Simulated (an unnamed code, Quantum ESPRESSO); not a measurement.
# Polarisability and absorbance of two-dimensional ZnBr2 (model structure), part 4 of 4

Wanted: the polarisability per area and the absorbance of a ZnBr2 (model structure) sheet. The cell was made here by substitution or stacking, whether or not such a phase is known. The cell is first relaxed with the unnamed code.

Quantum ESPRESSO 7.5; DFT, PBE, plane waves with norm-conserving potentials (PseudoDojo), scalar-relativistic, independent-particle optical response without local fields and without the non-local commutator.

So far. Step 3 (Ground state): There is a gap, 3.38 eV on this mesh (points off the mesh can give less), so no carriers' term is needed.

## (6) Dielectric function

The spectrum is a sum over vertical transitions between filled and empty bands at the fixed density, so many empty bands are needed.

This step: DFT, PBE, plane waves with norm-conserving potentials (PseudoDojo), scalar-relativistic, independent-particle optical response without local fields and without the non-local commutator (Quantum ESPRESSO 7.5).

File epsilon.in:

```
&inputpp
  prefix = 'x'
  outdir = './tmp'
  calculation = 'eps'
/
&energy_grid
  smeartype = 'gauss'
  intersmear = 0.3
  wmin = 0.0
  wmax = 15
  nw = 500
/
```

Run with:

```bash
mpirun -n 4 epsilon.x -nk 4 -in epsilon.in
```

The program printed:

```text
[banner, memory and clock lines left out]

     Broadcasting variables...

     IMPORTANT: XC functional enforced from input :
     Exchange-correlation= PBE
                           (   1   4   3   4   0   0   0)
     Any further DFT definition will be discarded

     G-vector sticks info

     Fermi energy [eV] is: -3.97393
     The system is a dielectric...
     metallic system: redefining wmin =     0.000000

     Performing eps calculation...

     xx,yy,zz plasmon frequences [eV] are:     7.820210092    7.820208876    7.863992012
```

Hardware: 4 MPI ranks of Arm Neoverse V2, shared host.

This step gave:

* static polarisability along x: 1.438 Å
* strongest absorbance peak: 9.620 eV
* peak absorbance: 15.37 %

Some rows of epsi_x.dat:

```text
# energy grid [eV]     epsi_x  epsi_y  epsi_z
#
    0.120240481    0.000761525    0.000761524    0.000616632
    0.841683367    0.005593404    0.005593397    0.004481412
    1.563126253    0.011856518    0.011856504    0.009199715
    2.284569138    0.022563893    0.022563872    0.016173568
    3.006012024    0.055456605    0.055456577    0.029719797
    3.727454910    0.364551220    0.364551184    0.082423475
    4.448897796    0.408424976    0.408424933    0.508627191
    5.170340681    1.610727126    1.610727073    0.747566075
    5.891783567    0.864973022    0.864972959    0.767368118
    6.613226453    1.189959456    1.189959382    0.696962750
    7.334669339    1.533262516    1.533262428    2.266844817
    8.056112224    1.335217480    1.335217376    1.817432153
    8.777555110    1.456013087    1.456012965    2.513295797
    9.498997996    1.912614680    1.912614534    1.475522356
   10.220440882    1.326273511    1.326273337    0.972109313
   10.941883768    0.770278875    0.770278665    0.667807780
   11.663326653    0.715433583    0.715433326    0.782315574
   12.384769539    0.692022900    0.692022582    0.467907251
   13.106212425    0.472773865    0.472773462    0.424105116
   13.827655311    0.418977072    0.418976549    0.483257244
   14.549098196    0.330976848    0.330976143    0.465390486
```

The absorbance of the free sheet, E ∥ x or y has structure finer than the step of the table below, so its rows give means over 0.5 eV, whole bins alone (the curve runs from 0 to 15 eV). Peaks (eV: height): 5.32: 7.84, 8.54: 12.1, 9.62: 15.4, 12.17: 8.46.

Values under the direct gap are tails of Lorentzian lines. Table of absorbance of the free sheet, E ∥ x or y by photon energy; means over each step:

photon energy (eV), absorbance of the free sheet, E ∥ x or y (%) and a bar:
```
      0.5        0.0 
      1.0        0.0 
      1.5        0.0 
      2.0        0.0 
      2.5        0.1 
      3.0        0.2 
      3.5        0.8 ##
      4.0        1.5 ###
      4.5        2.0 ####
      5.0        5.8 ############
      5.5        5.9 ############
      6.0        5.0 ###########
      6.5        6.5 ##############
      7.0        8.0 #################
      7.5       10.2 ######################
      8.0        9.5 ####################
      8.5       11.3 ########################
      9.0       10.7 #######################
      9.5       14.1 ##############################
     10.0       12.2 ##########################
     10.5       10.2 ######################
     11.0        7.1 ###############
     11.5        7.0 ###############
     12.0        8.1 #################
     12.5        6.9 ###############
     13.0        5.6 ############
     13.5        5.4 ############
     14.0        4.9 ##########
     14.5        4.4 #########
```

The Im polarisability per area, E ∥ x or y has structure finer than the step of the table below, so its rows give means over 0.5 eV, whole bins alone (the curve runs from 0 to 15 eV). Peaks (eV: height): 5.32: 2.52, 7.48: 2.56, 8.51: 2.55, 9.62: 2.99.

Values under the direct gap are tails of Lorentzian lines. The Im polarisability per area, E ∥ x or y by photon energy; means over each step:

```
photon energy (eV)  Im polarisability per area, E ∥ x or y (Å)
               0.5                                     0.00480
               1.0                                      0.0101
               1.5                                      0.0167
               2.0                                      0.0261
               2.5                                      0.0424
               3.0                                      0.0884
               3.5                                       0.365
               4.0                                       0.581
               4.5                                       0.711
               5.0                                        1.95
               5.5                                        1.80
               6.0                                        1.37
               6.5                                        1.67
               7.0                                        1.96
               7.5                                        2.38
               8.0                                        2.06
               8.5                                        2.37
               9.0                                        2.09
               9.5                                        2.73
              10.0                                        2.20
              10.5                                        1.71
              11.0                                        1.10
              11.5                                        1.02
              12.0                                        1.16
              12.5                                       0.931
              13.0                                       0.712
              13.5                                       0.666
              14.0                                       0.577
              14.5                                       0.504
```

The Re polarisability per area, E ∥ x or y by photon energy:

```
photon energy (eV)  Re polarisability per area, E ∥ x or y (Å)
               0.0                                        1.44
               0.5                                        1.45
               1.0                                        1.47
               1.5                                        1.51
               2.0                                        1.58
               2.5                                        1.69
               3.0                                        1.88
               3.5                                        2.15
               4.0                                        2.10
               4.5                                        2.40
               5.0                                        2.71
               5.5                                       0.684
               6.0                                        1.54
               6.5                                        1.58
               7.0                                        1.48
               7.5                                       0.943
               8.0                                       0.587
               8.5                                       0.558
               9.0                                       0.380
               9.5                                       0.146
              10.0                                      -0.938
              10.5                                       -1.18
              11.0                                       -1.04
              11.5                                      -0.623
              12.0                                      -0.681
              12.5                                      -0.953
              13.0                                      -0.773
              13.5                                      -0.738
              14.0                                      -0.729
              14.5                                      -0.686
              15.0                                      -0.635
```

## (7) Results

```json
{
  "static polarisability along x": "1.44 Å",
  "strongest absorbance peak": "9.62 eV",
  "peak absorbance": "15.4 %"
}
```

In words: At this level (PBE, independent particles) the ZnBr2 sheet has a static in-plane polarisability of 1.44 Å and absorbs 0.0 % of green light at normal incidence. In the base run the highest peak of the absorbance is 15.4 % of normally incident light, at 9.62 eV (E ∥ x, up to 15 eV). Excitons and phonon-assisted transitions are missing, and so are local fields; PBE gaps are as a rule too small, which pulls the onset down and the polarisability up. epsilon.x leaves out the commutator of the non-local potential, so its intensities are off, as a rule too high. The sum runs over mesh points, so small or evenly spaced maxima can still be ripples of the mesh. In the base run the cell is 18.7 Å high, and the in-plane polarisability is (ε − 1) times that height over 4π; a run in another cell uses its own height.

[Machine, clock, banner and «Message from routine» lines are left out of the logs.]

[Logs are printed without paths, hosts, clocks, repeated set-up lines and the standing remarks that a program may print on its own settings, such as how far it seeks lower states.]

[Hosts, paths, dates, database ids (printed as entryN), source tags and the programs' standing remarks are cut or masked in the printed files.]
